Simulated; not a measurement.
**Cs_Al (+1) in a 54-atom cell of AlN (F-43m)**

Wanted: the geometry of Cs_Al at charge +1 in AlN (F-43m), and the states that it brings. We take a cell of 54 host atoms with 1 Al taken out and 1 Cs put in.

Program: an electronic-structure code. Level of theory: plane-wave PAW DFT, r2SCAN; relaxation and single points of a defect supercell at fixed charge in a uniform background. Results are calculated unless marked as measured.

## Step 1: Starting point

The cell holds 54 atoms: 26 Al, 27 N and 1 Cs. Cell: a = 9.269 Å, b = 9.269 Å, c = 9.269 Å, α = 60.0°, β = 60.0°, γ = 60.0°. It derives from AlN (space group F-43m). Nearest the centre at fractional (0.333, 0.667, 0.667): Cs35 at 0.00 Å, N34 at 1.89 Å, N30 at 1.89 Å, N18 at 1.89 Å, N36 at 1.89 Å, Al23 at 3.09 Å, Al31 at 3.09 Å, Al5 at 3.09 Å. The cell carries charge +1.

As a file:

```xyz
54
Lattice="0.0000 6.5542 6.5542 6.5542 0.0000 6.5542 6.5542 6.5542 0.0000" Properties=species:S:1:pos:R:3 pbc="T T T"
Al    0.0000    0.0000    0.0000
N     1.0924    1.0924    1.0924
Al    2.1847    2.1847    0.0000
N     3.2771    3.2771    1.0924
Al    4.3695    4.3695    0.0000
N     5.4618    5.4618    1.0924
Al    2.1847    0.0000    2.1847
N     3.2771    1.0924    3.2771
Al    4.3695    2.1847    2.1847
N     5.4618    3.2771    3.2771
Al    6.5542    4.3695    2.1847
N     7.6466    5.4618    3.2771
Al    4.3695    0.0000    4.3695
N     5.4618    1.0924    5.4618
Al    6.5542    2.1847    4.3695
N     7.6466    3.2771    5.4618
Al    8.7389    4.3695    4.3695
N     9.8313    5.4618    5.4618
Al    0.0000    2.1847    2.1847
N     1.0924    3.2771    3.2771
Al    2.1847    4.3695    2.1847
N     3.2771    5.4618    3.2771
Al    4.3695    6.5542    2.1847
N     5.4618    7.6466    3.2771
Al    2.1847    2.1847    4.3695
N     3.2771    3.2771    5.4618
Al    4.3695    4.3695    4.3695
N     5.4618    5.4618    5.4618
Al    6.5542    6.5542    4.3695
N     7.6466    7.6466    5.4618
Al    4.3695    2.1847    6.5542
N     5.4618    3.2771    7.6466
Al    6.5542    4.3695    6.5542
N     7.6466    5.4618    7.6466
Cs    8.7389    6.5542    6.5542
N     9.8313    7.6466    7.6466
Al    0.0000    4.3695    4.3695
N     1.0924    5.4618    5.4618
Al    2.1847    6.5542    4.3695
N     3.2771    7.6466    5.4618
Al    4.3695    8.7389    4.3695
N     5.4618    9.8313    5.4618
Al    2.1847    4.3695    6.5542
N     3.2771    5.4618    7.6466
Al    4.3695    6.5542    6.5542
N     5.4618    7.6466    7.6466
Al    6.5542    8.7389    6.5542
N     7.6466    9.8313    7.6466
Al    4.3695    4.3695    8.7389
N     5.4618    5.4618    9.8313
Al    6.5542    6.5542    8.7389
N     7.6466    7.6466    9.8313
Al    8.7389    8.7389    8.7389
N     9.8313    9.8313    9.8313
```

Known beforehand: the electronic dielectric constant, 4.64, and the static one, 8.51, computed on the host (DFPT, PBEsol, on the r2SCAN cell), and a cell off the functional's own equilibrium shifts the ionic part.

The cell's shortest repeat is 9.3 Å.

Spin is on, and the cell's moment is fixed at 3 μB.

## Step 2: Geometry, r2SCAN

Each atom starts 0.05 Å or so off its site in a random direction: a symmetric start keeps its symmetry, and would miss off-centre moves and Jahn–Teller distortions. Forces are taken at one point at (¼, ¼, ¼). The cell holds 1 electron fewer than the neutral one, with a uniform background that keeps it neutral on the whole. The moment is locked at 3 μB to get this spin state; other moments, where tried, are runs of their own.

File qp1_M3.relax/input.yaml:

```yaml
crystal:
  lattice:
    - [0.0, 6.55418986, 6.55418986]
    - [6.55418986, 0.0, 6.55418986]
    - [6.55418986, 6.55418986, 0.0]
  atoms:
    - { symbol: Al, position: [0.0, 0.0, 0.0] }
    - { symbol: "N", position: [0.08333333, 0.08333333, 0.08333333] }
    - { symbol: Al, position: [0.0, 0.0, 0.33333333] }
    - { symbol: "N", position: [0.08333333, 0.08333333, 0.41666667] }
    - { symbol: Al, position: [0.0, 0.0, 0.66666667] }
    - { symbol: "N", position: [0.08333333, 0.08333333, 0.75] }
    - { symbol: Al, position: [0.0, 0.33333333, 0.0] }
    - { symbol: "N", position: [0.08333333, 0.41666667, 0.08333333] }
    - { symbol: Al, position: [0.0, 0.33333333, 0.33333333] }
    - { symbol: "N", position: [0.08333333, 0.41666667, 0.41666667] }
    - { symbol: Al, position: [0.0, 0.33333333, 0.66666667] }
    - { symbol: "N", position: [0.08333333, 0.41666667, 0.75] }
    - { symbol: Al, position: [0.0, 0.66666667, 0.0] }
    - { symbol: "N", position: [0.08333333, 0.75, 0.08333333] }
    - { symbol: Al, position: [0.0, 0.66666667, 0.33333333] }
    - { symbol: "N", position: [0.08333333, 0.75, 0.41666667] }
    - { symbol: Al, position: [0.0, 0.66666667, 0.66666667] }
    - { symbol: "N", position: [0.08333333, 0.75, 0.75] }
    - { symbol: Al, position: [0.33333333, 0.0, 0.0] }
    - { symbol: "N", position: [0.41666667, 0.08333333, 0.08333333] }
    - { symbol: Al, position: [0.33333333, 0.0, 0.33333333] }
    - { symbol: "N", position: [0.41666667, 0.08333333, 0.41666667] }
    - { symbol: Al, position: [0.33333333, 0.0, 0.66666667] }
    - { symbol: "N", position: [0.41666667, 0.08333333, 0.75] }
    - { symbol: Al, position: [0.33333333, 0.33333333, 0.0] }
    - { symbol: "N", position: [0.41666667, 0.41666667, 0.08333333] }
    - { symbol: Al, position: [0.33333333, 0.33333333, 0.33333333] }
    - { symbol: "N", position: [0.41666667, 0.41666667, 0.41666667] }
    - { symbol: Al, position: [0.33333333, 0.33333333, 0.66666667] }
    - { symbol: "N", position: [0.41666667, 0.41666667, 0.75] }
    - { symbol: Al, position: [0.33333333, 0.66666667, 0.0] }
    - { symbol: "N", position: [0.41666667, 0.75, 0.08333333] }
    - { symbol: Al, position: [0.33333333, 0.66666667, 0.33333333] }
    - { symbol: "N", position: [0.41666667, 0.75, 0.41666667] }
    - { symbol: Cs, position: [0.33333333, 0.66666667, 0.66666667] }
    - { symbol: "N", position: [0.41666667, 0.75, 0.75] }
    - { symbol: Al, position: [0.66666667, 0.0, 0.0] }
    - { symbol: "N", position: [0.75, 0.08333333, 0.08333333] }
    - { symbol: Al, position: [0.66666667, 0.0, 0.33333333] }
    - { symbol: "N", position: [0.75, 0.08333333, 0.41666667] }
    - { symbol: Al, position: [0.66666667, 0.0, 0.66666667] }
    - { symbol: "N", position: [0.75, 0.08333333, 0.75] }
    - { symbol: Al, position: [0.66666667, 0.33333333, 0.0] }
    - { symbol: "N", position: [0.75, 0.41666667, 0.08333333] }
    - { symbol: Al, position: [0.66666667, 0.33333333, 0.33333333] }
    - { symbol: "N", position: [0.75, 0.41666667, 0.41666667] }
    - { symbol: Al, position: [0.66666667, 0.33333333, 0.66666667] }
    - { symbol: "N", position: [0.75, 0.41666667, 0.75] }
    - { symbol: Al, position: [0.66666667, 0.66666667, 0.0] }
    - { symbol: "N", position: [0.75, 0.75, 0.08333333] }
    - { symbol: Al, position: [0.66666667, 0.66666667, 0.33333333] }
    - { symbol: "N", position: [0.75, 0.75, 0.41666667] }
    - { symbol: Al, position: [0.66666667, 0.66666667, 0.66666667] }
    - { symbol: "N", position: [0.75, 0.75, 0.75] }
  host:
    repeats: [3, 3, 3]
    atoms:
      - { symbol: Al, position: [0.0, 0.0, 0.0] }
      - { symbol: "N", position: [0.25, 0.25, 0.25] }
total_charge: 1
basis:
  ecutwfc: 500
  xc_grid: 2
hamiltonian:
  xc: r2scan
  pseudopotentials: { kind: paw, paw: { folder: soft_1 } }
kpoints:
  mp_grid: { grid: [1, 1, 1], shift: [0.25, 0.25, 0.25] }
magnetization:
  spin_polarized: true
  initial_magnetization: 3
  spin_locking: { lock_magnetization: hard }
scf:
  occupations: { method: fixed }
  max_iter: 60
output:
  forces: true
  charged_corrections:
    epsilon: 4.64
    static_epsilon: 8.51
    defect_position: [0.333333, 0.666667, 0.666667]
relax:
  f_tol: 0.02
  max_steps: 80
  random_displacement: { amplitude: 0.05, seed: 3272 }
checkpoint:
  write: "../qp1_M3.relax.run"
  compress: false
  write_wavefunctions: true
  write_every: 100000
```

Run with:

```sh
$ dft run input.yaml --threads 4 --pin off --max-ram 7536MiB --backend cpu --events-out ev --progress --plain --runs-dir out
```

Numbers of over 12 decimals in the logs are rounded to 6 here.

Log:

```text
[... repeated set-up lines and file paths are left out, and long positions are rounded to six places ...]
Warning: This run holds its total moment fixed (magnetization.spin_locking.lock_magnetization: hard) and mixes its density by anderson or broyden (scf.mixing.algorithm, typed or taken by auto). [...]
Engine: dft, aarch64-unknown-linux-gnu
Pseudopotentials: kind: paw
Pseudopotential: Al, paw, valence charge 3, recommended cutoff 500 eV (meta_gga), soft_1/Al.paw
Pseudopotential: N, paw, valence charge 5, recommended cutoff 500 eV (meta_gga), soft_1/N.paw
Pseudopotential: Cs, paw, valence charge 9, recommended cutoff 500 eV (meta_gga), soft_1/Cs.paw
Functional definition: r2SCAN
  parameter k0 = 0.174
  parameter k1 = 0.065
  parameter a1 = 4.9479
  exchange = r2scan_x(k0 = k0, k1 = k1, a1 = a1)
  correlation = r2scan_c
Crystal: 54 atoms, lattice volume = 563.102 Å³
Basis set: ecut = 500 eV, 14331 PW (Γ), exchange–correlation on 144×144×144 points (8 copies of the dense FFT grid, shifted against one another)
Bands: 166, of which v1, the nominal top of the filled ones, is band 111 counted from 1 (110 counted from 0)
Symmetry: 1 space group operations
k-points: 1
Non-local potential: Al, projectors of the file, l = 0: 2, l = 1: 2, l = 2: 1
Non-local potential: N, projectors of the file, l = 0: 2, l = 1: 2, l = 2: 1
Non-local potential: Cs, projectors of the file, l = 0: 3, l = 1: 2, l = 2: 2, l = 3: 2
PAW form: soft (Blöchl's): semilocal exchange-correlation on the pseudo side does not see the compensation charge
PAW frozen core: Al, regenerated for the run's functional (the file was generated under x = pbe(κ = 0.804, μ = 0.219515), c = pbe(β = 0.066725))
PAW frozen core: N, regenerated for the run's functional (the file was generated under x = pbe(κ = 0.804, μ = 0.219515), c = pbe(β = 0.066725))
PAW frozen core: Cs, regenerated for the run's functional (the file was generated under x = pbe(κ = 0.804, μ = 0.219515), c = pbe(β = 0.066725))
PAW one-centre angular grid: Al, 302 points (default); XC on 160 Gauss nodes
PAW one-centre angular grid: N, 302 points (default); XC on 160 Gauss nodes
PAW one-centre angular grid: Cs, 302 points (default); XC on 160 Gauss nodes
Initial density: superposition of atomic densities (chi_scale 0.1, normalization cell, long waves kept (reshape's long-wave potential 0.08 eV rms))
Starting moments: Σ|m| = 3 μB on 54 of 54 sites
Initial wavefunctions: pseudopotential atomic-orbital guess
Functional: x = r2scan, c = r2scan; τ floored in thin density (d = 2e-4 eV/Å³)
SCF iter   1: F=—  HF=-30228.663112 eV  |F-HF|=—  |Δ(HF+E_count)|=         —  Δρ=7.18e-2 (↑7.18e-2 ↓6.96e-2)  dr2=1.35e2  dr2_τ=3.93e0  dr2_m=7.85e-1  M=3.000 μB ∫|m|=3.037 μB  β_m=1.20  ethr=3.10e-3  ⟨swp⟩=5.0  Hψ=1148  notcnv=0  defer=100
preconditioner: auto → Resta (q_TF=auto, 2.334 Å⁻¹)  ε∞=3.4  [insulator: Δε(μ)=1.502 eV  Ē_g=15.105 eV  n_scr=112 (ndim 8)  ℏωp=23.2 eV  f_vac=0.000  ε∞_Penn≈3.4]
spin=Collinear: Resta preconditioning applied to the charge; magnetization (m = ρ↑ − ρ↓) channel mixes plain (no charge-response kernel on spin).
SCF iter   2: F=—  HF=-30202.428421 eV  |F-HF|=—  |Δ(HF+E_count)|=    2.62e1  Δρ=3.63e-2 (↑3.63e-2 ↓3.60e-2)  dr2=3.76e1  dr2_τ=2.93e-1  dr2_m=1.85e-2  M=3.000 μB ∫|m|=3.138 μB  β_m=1.20  ethr=3.10e-3  ⟨swp⟩=3.0  Hψ=583  notcnv=0  defer=104  κ⁻¹=1.0e0(r=1)
SCF iter   3: F=—  HF=-30197.614905 eV  |F-HF|=—  |Δ(HF+E_count)|=    4.81e0  Δρ=1.78e-2 (↑1.78e-2 ↓1.77e-2)  dr2=4.56e0  dr2_τ=4.69e-2  dr2_m=8.87e-3  M=3.000 μB ∫|m|=3.166 μB  β_m=1.20  ethr=3.10e-3  ⟨swp⟩=3.0  Hψ=583  notcnv=0  defer=106  κ⁻¹=6.8e-2(r=2)
SCF iter   4: F=—  HF=-30198.104749 eV  |F-HF|=—  |Δ(HF+E_count)|=   4.90e-1  Δρ=1.20e-2 (↑1.20e-2 ↓1.19e-2)  dr2=1.64e0  dr2_τ=2.37e-2  dr2_m=2.64e-3  M=3.000 μB ∫|m|=3.155 μB  β_m=1.20  ethr=2.06e-3  ⟨swp⟩=2.0  Hψ=237  notcnv=0  defer=106  κ⁻¹=6.3e-3(r=3)
SCF iter   5: F=—  HF=-30198.268276 eV  |F-HF|=—  |Δ(HF+E_count)|=   1.64e-1  Δρ=2.04e-3 (↑1.92e-3 ↓2.04e-3)  dr2=5.26e-2  dr2_τ=1.05e-3  dr2_m=5.54e-3  M=3.000 μB ∫|m|=3.126 μB  β_m=1.20  ethr=7.41e-4  ⟨swp⟩=2.0  Hψ=298  notcnv=0  defer=106  κ⁻¹=5.6e-4(r=4)
SCF iter   6: F=—  HF=-30198.283165 eV  |F-HF|=—  |Δ(HF+E_count)|=   1.49e-2  Δρ=1.02e-3 (↑1.02e-3 ↓9.85e-4)  dr2=1.85e-2  dr2_τ=2.50e-4  dr2_m=1.26e-4  M=3.000 μB ∫|m|=3.134 μB  β_m=1.20  ethr=2.38e-5  ⟨swp⟩=2.0  Hψ=514  notcnv=0  defer=107  κ⁻¹=1.9e-4(r=5)
SCF iter   7: F=—  HF=-30198.286134 eV  |F-HF|=—  |Δ(HF+E_count)|=   2.97e-3  Δρ=5.07e-4 (↑4.60e-4 ↓5.07e-4)  dr2=2.84e-3  dr2_τ=4.95e-5  dr2_m=1.04e-4  M=3.000 μB ∫|m|=3.140 μB  β_m=1.20  ethr=8.36e-6  ⟨swp⟩=3.0  Hψ=460  notcnv=0  defer=107  κ⁻¹=1.8e-5(r=6)
SCF iter   8: F=—  HF=-30198.286730 eV  |F-HF|=—  |Δ(HF+E_count)|=   5.96e-4  Δρ=2.76e-4 (↑2.76e-4 ↓2.73e-4)  dr2=9.62e-4  dr2_τ=1.58e-5  dr2_m=2.72e-6  M=3.000 μB ∫|m|=3.137 μB  β_m=1.20  ethr=1.29e-6  ⟨swp⟩=2.0  Hψ=507  notcnv=0  defer=107  κ⁻¹=5.5e-6(r=7)
SCF iter   9: F=—  HF=-30198.287052 eV  |F-HF|=—  |Δ(HF+E_count)|=   3.23e-4  Δρ=8.05e-5 (↑7.72e-5 ↓8.05e-5)  dr2=1.44e-4  dr2_τ=1.35e-6  dr2_m=1.90e-6  M=3.000 μB ∫|m|=3.136 μB  β_m=1.20  ethr=4.35e-7  ⟨swp⟩=2.0  Hψ=396  notcnv=0  defer=107  κ⁻¹=9.0e-7(r=8)
[...]
relax step   8: F+E_penalty+E_count = -30207.44976383 eV  Δ(F+E_penalty+E_count) = -4.967e-4 eV  max|allowed force component| = 1.026e-2 eV/Å  Δτ_max = 0.0051 Å  (9 SCF iters, accepted)
NSCF: frozen V_eff on 1 k-points
the band table was solved once a step of the walk had ended and its energy, with any forces and stress, was formed, with the checks that follow a solve (1859 applications of the Hamiltonian). They found nothing against the state; [...]
iter 1 solved again at ethr=1.35e-11 eV; its pass at ethr=3.10e-3 eV (dr2=2.99e-8 eV) is discarded
SCF iter   1: F=—  HF=-30207.449764 eV  |F-HF|=—  |Δ(HF+E_count)|=         —  Δρ=1.64e-6 (↑1.10e-6 ↓1.64e-6)  dr2=2.99e-8  dr2_τ=5.59e-10  dr2_m=2.20e-9  M=3.000 μB ∫|m|=3.286 μB  β_m=1.20  ethr=1.35e-11  ⟨swp⟩=1.0  Hψ=922  notcnv=0
SCF iter   2: F=-30207.449764 eV  HF=-30207.449764 eV  |F-HF|=2.00e-9  |Δ(HF+E_count)|=   5.13e-9  Δρ=9.83e-7 (↑7.53e-7 ↓9.83e-7)  dr2=1.48e-8  dr2_τ=1.30e-10  dr2_m=2.73e-10  M=3.000 μB ∫|m|=3.286 μB  ethr=1.35e-11  ⟨swp⟩=3.0  Hψ=751  notcnv=0
SCF 9 converged in 2 iterations: F = -30207.449764 eV  dr2 = 1.48e-8
NSCF: frozen V_eff on 1 k-points
the band table was solved once a step of the walk had ended and its energy, with any forces and stress, was formed, with the checks that follow a solve (1273 applications of the Hamiltonian). They found nothing against the state; [...]
SCF converged after 2 iterations
Stability not checked: this state was not tested for a lower state beside it, because the mixer in use, unlike msr1, does not test its closes by its own steps (another_mixer; see scf.mixing.algorithm and scf.lower_state_search)
Magnetization: 3.0000 μB (112.0000 up, 109.0000 down)
Absolute magnetization: 3.2874 μB (∫|ρ↑−ρ↓|, with the PAW one-centre terms)
Spin contamination: 0.0248 ħ² per cell (⟨S²⟩ above its minimum at these occupations)
Per-site moments (μB) at R_I (Å): [(6.20042557735829e-5, 0.778860), (-0.000730019, 0.779637), (8.540731999812308e-5, 0.779595), [... 51 left out ...]
Free energy (F): -30207.449764 eV
Harris-Foulkes:  -30207.449764 eV  (|F-HF|=2.00e-9)
Internal energy: -30207.449764 eV  (E = F + TS)
E sigma→0 (E₀):  -30207.449764 eV
Fermi energy:    8.173871 (↑ 7.810371, ↓ 8.173871) eV
--- Per-component energies (eV) ---
  E_band       = 373.236063
  E_kinetic    = 4398.299815
  E_local      = -5685.729983  (includes V_loc(G=0)·N_el)
  E_nonlocal   = 1196.368496
  E_hartree    = 2127.910867
  E_xc         = -2731.090010
  E_vxc        = -3297.215799  (∫ρ·V_xc dr)
  E_paw        = -20948.486633  (= ΣΔE_a)
  E_vpaw       = -668.475793  (= ΣTr[D̂ρ^β])
  E_aug_tail   = -0.000169  (compensation charges beyond the density's cutoff)
  E_vtau       = 174.167857  (kinetic-family band-sum trace: ∫τ·v_τ [+ j·A + Jᵃ·Aᵃ] dr)
  E_ewald      = -8562.410967
  E_core_change = -2.311180  (= ΣΔE_core)
  E_smearing   = -0.000000  (= −TS)
  E_closure    = 0.000000  (closes the sum)
  E_deformation_potential = 17.863069  (in the stress; not in F)
  Σ components = -30207.449764   (vs F -30207.449764, Δ=0.00e0)
--- Forces (eV/Å), atoms counted from 1 ---
  atom   1  Al     0.00162777    -0.00068353    -0.00189255
  atom   2  N     -0.00204476    -0.00041546     0.00029198
  [... 2 atoms left out ...]
  atom   5  Al     0.00000061    -0.00307312    -0.00406359
  [... 7 atoms left out ...]
  atom  13  Al     0.00075304    -0.00573756    -0.00483242
  [... 4 atoms left out ...]
  atom  18  N     -0.00482846    -0.00429451    -0.00353083
  [... 4 atoms left out ...]
  atom  23  Al    -0.00043238    -0.00184927    -0.00011638
  [... 6 atoms left out ...]
  atom  30  N     -0.00537573    -0.00522280    -0.00449241
  atom  31  Al    -0.00144795     0.00122420    -0.00355342
  [... 2 atoms left out ...]
  atom  34  N     -0.00512169    -0.00465527    -0.00568553
  atom  35  Cs    -0.00404238     0.00433283    -0.00474203
  atom  36  N      0.00511444     0.00587809     0.00466349
  [... 16 atoms left out ...]
  atom  53  Al    -0.00097736     0.00172540    -0.00070538
  [... 1 atom left out ...]
  max |Σ_I F_I| component: 2.15e-2 eV/Å
--- Charged-cell corrections in eV (Makov–Payne, q = +1.000 e, ε = 8.510) ---
  F (periodic)     = -30207.449764  (uncorrected; the corrections below are reported, never added to it)
  E_corr1          = +0.295917  (monopole, q²α_M/2εL)
  F Makov-Payne    = -30207.153847  (F + E_corr1; no measured alignment; for a localised charge, not one spread in a band: unchecked)
  no potential alignment in this run, which stands beside a crystal: run the host's input off dft write-host-input, and read the two finished runs by dft place-levels (neither reads a slab, a wire or a sheet, whose cell leaves a vacuum)
--- Band table (eV) ---
  k-point 0 ↑: bands = ["-13.7678", "-8.5480", "-8.0242", "-7.7812", [... 158 left out ...] "18.8681", "18.8685", "18.9108", "19.0850"]
  k-point 0 ↓: bands = ["-13.4578", "-8.4253", "-7.7562", "-7.4043", [... 158 left out ...] "18.8998", "18.9002", "18.9733", "19.1303"]
--- Relaxed structure (8 steps of the walk, 8 accepted, 0 SCFs on fresh bases) ---
  F+E_penalty+E_count = -30207.44976383 eV   max|allowed force component| = 1.026e-2 eV/Å
  atoms:
    - { symbol: Al, position: [-0.000377, 0.000422, -0.000252] }
    - { symbol: N, position: [0.084007, 0.083562, 0.082891] }
    [... 2 atoms left out ...]
    - { symbol: Al, position: [-0.008215, 0.010045, 0.665564] }
    [... 7 atoms left out ...]
    - { symbol: Al, position: [-0.008177, 0.666226, 0.009357] }
    [... 4 atoms left out ...]
    - { symbol: N, position: [0.017987, 0.773256, 0.772583] }
    [... 4 atoms left out ...]
    - { symbol: Al, position: [0.331320, 0.010243, 0.663733] }
    [... 6 atoms left out ...]
    - { symbol: N, position: [0.440128, 0.351213, 0.772558] }
    - { symbol: Al, position: [0.331327, 0.664434, 0.009527] }
    [... 2 atoms left out ...]
    - { symbol: N, position: [0.440173, 0.773301, 0.350403] }
    - { symbol: Cs, position: [0.329660, 0.662958, 0.662072] }
    - { symbol: N, position: [0.436634, 0.769731, 0.769018] }
    [... 16 atoms left out ...]
    - { symbol: Al, position: [0.677141, 0.664413, 0.663707] }
    [... 1 atom left out ...]
```

Elapsed: 2.8 min, on 4 threads of Arm Neoverse V1, shared host; peak memory 1.9 GiB.

The steps of the relaxation:

```csv
step,energy less that of the first step (eV),largest force component (eV/Å)
1,0.0000,6.7166
2,-6.1415,3.7257
3,-8.7469,1.2232
4,-9.0296,1.1533
5,-9.1327,0.4743
6,-9.1493,0.1615
7,-9.1622,0.0301
8,-9.1627,0.0103
```

The atoms that moved most (Å, from the sites as typed, ahead of the random displacement, the mean shift of all atoms taken out):

```csv
atom,dx,dy,dz,length
N18,0.304,-0.278,-0.278,0.497
N34,-0.278,-0.278,0.304,0.497
N30,-0.277,0.304,-0.278,0.496
N36,0.258,0.258,0.258,0.447
Cs35,-0.051,-0.052,-0.051,0.088
Al5,0.062,-0.059,0.010,0.086
Al21,0.010,-0.059,0.062,0.086
Al13,0.062,0.010,-0.059,0.086
```

The largest force component ends at 0.0103 eV/Å, within the tolerance of 0.02 eV/Å. The energy fell by 9.16 eV, counted from the randomly displaced start.

Neighbours of Cs35 at the end:

```csv
atom,distance (Å)
N34,2.361
N18,2.361
N30,2.362
N36,2.427
Al33,3.103
Al17,3.103
Al29,3.103
Al5,3.176
Al21,3.176
Al13,3.177
Al51,3.177
Al25,3.178
Al47,3.178
Al23,3.234
Al53,3.235
Al31,3.235
```

[end of part 1 of 2]

[Logs are printed without paths, hosts, clocks, repeated set-up lines and the standing remarks that a program may print on its own settings, such as how far it seeks lower states.]

[Hosts, paths, dates, database ids (printed as entryN), source tags and the programs' standing remarks are cut or masked in the printed files.]

[A defect's name tells the site on which it was built; relaxed atoms can leave that site.]

[For some hosts the program warned that the k-mesh of the response run may be too coarse for force constants and the static dielectric constant; such warnings are not shown here.]
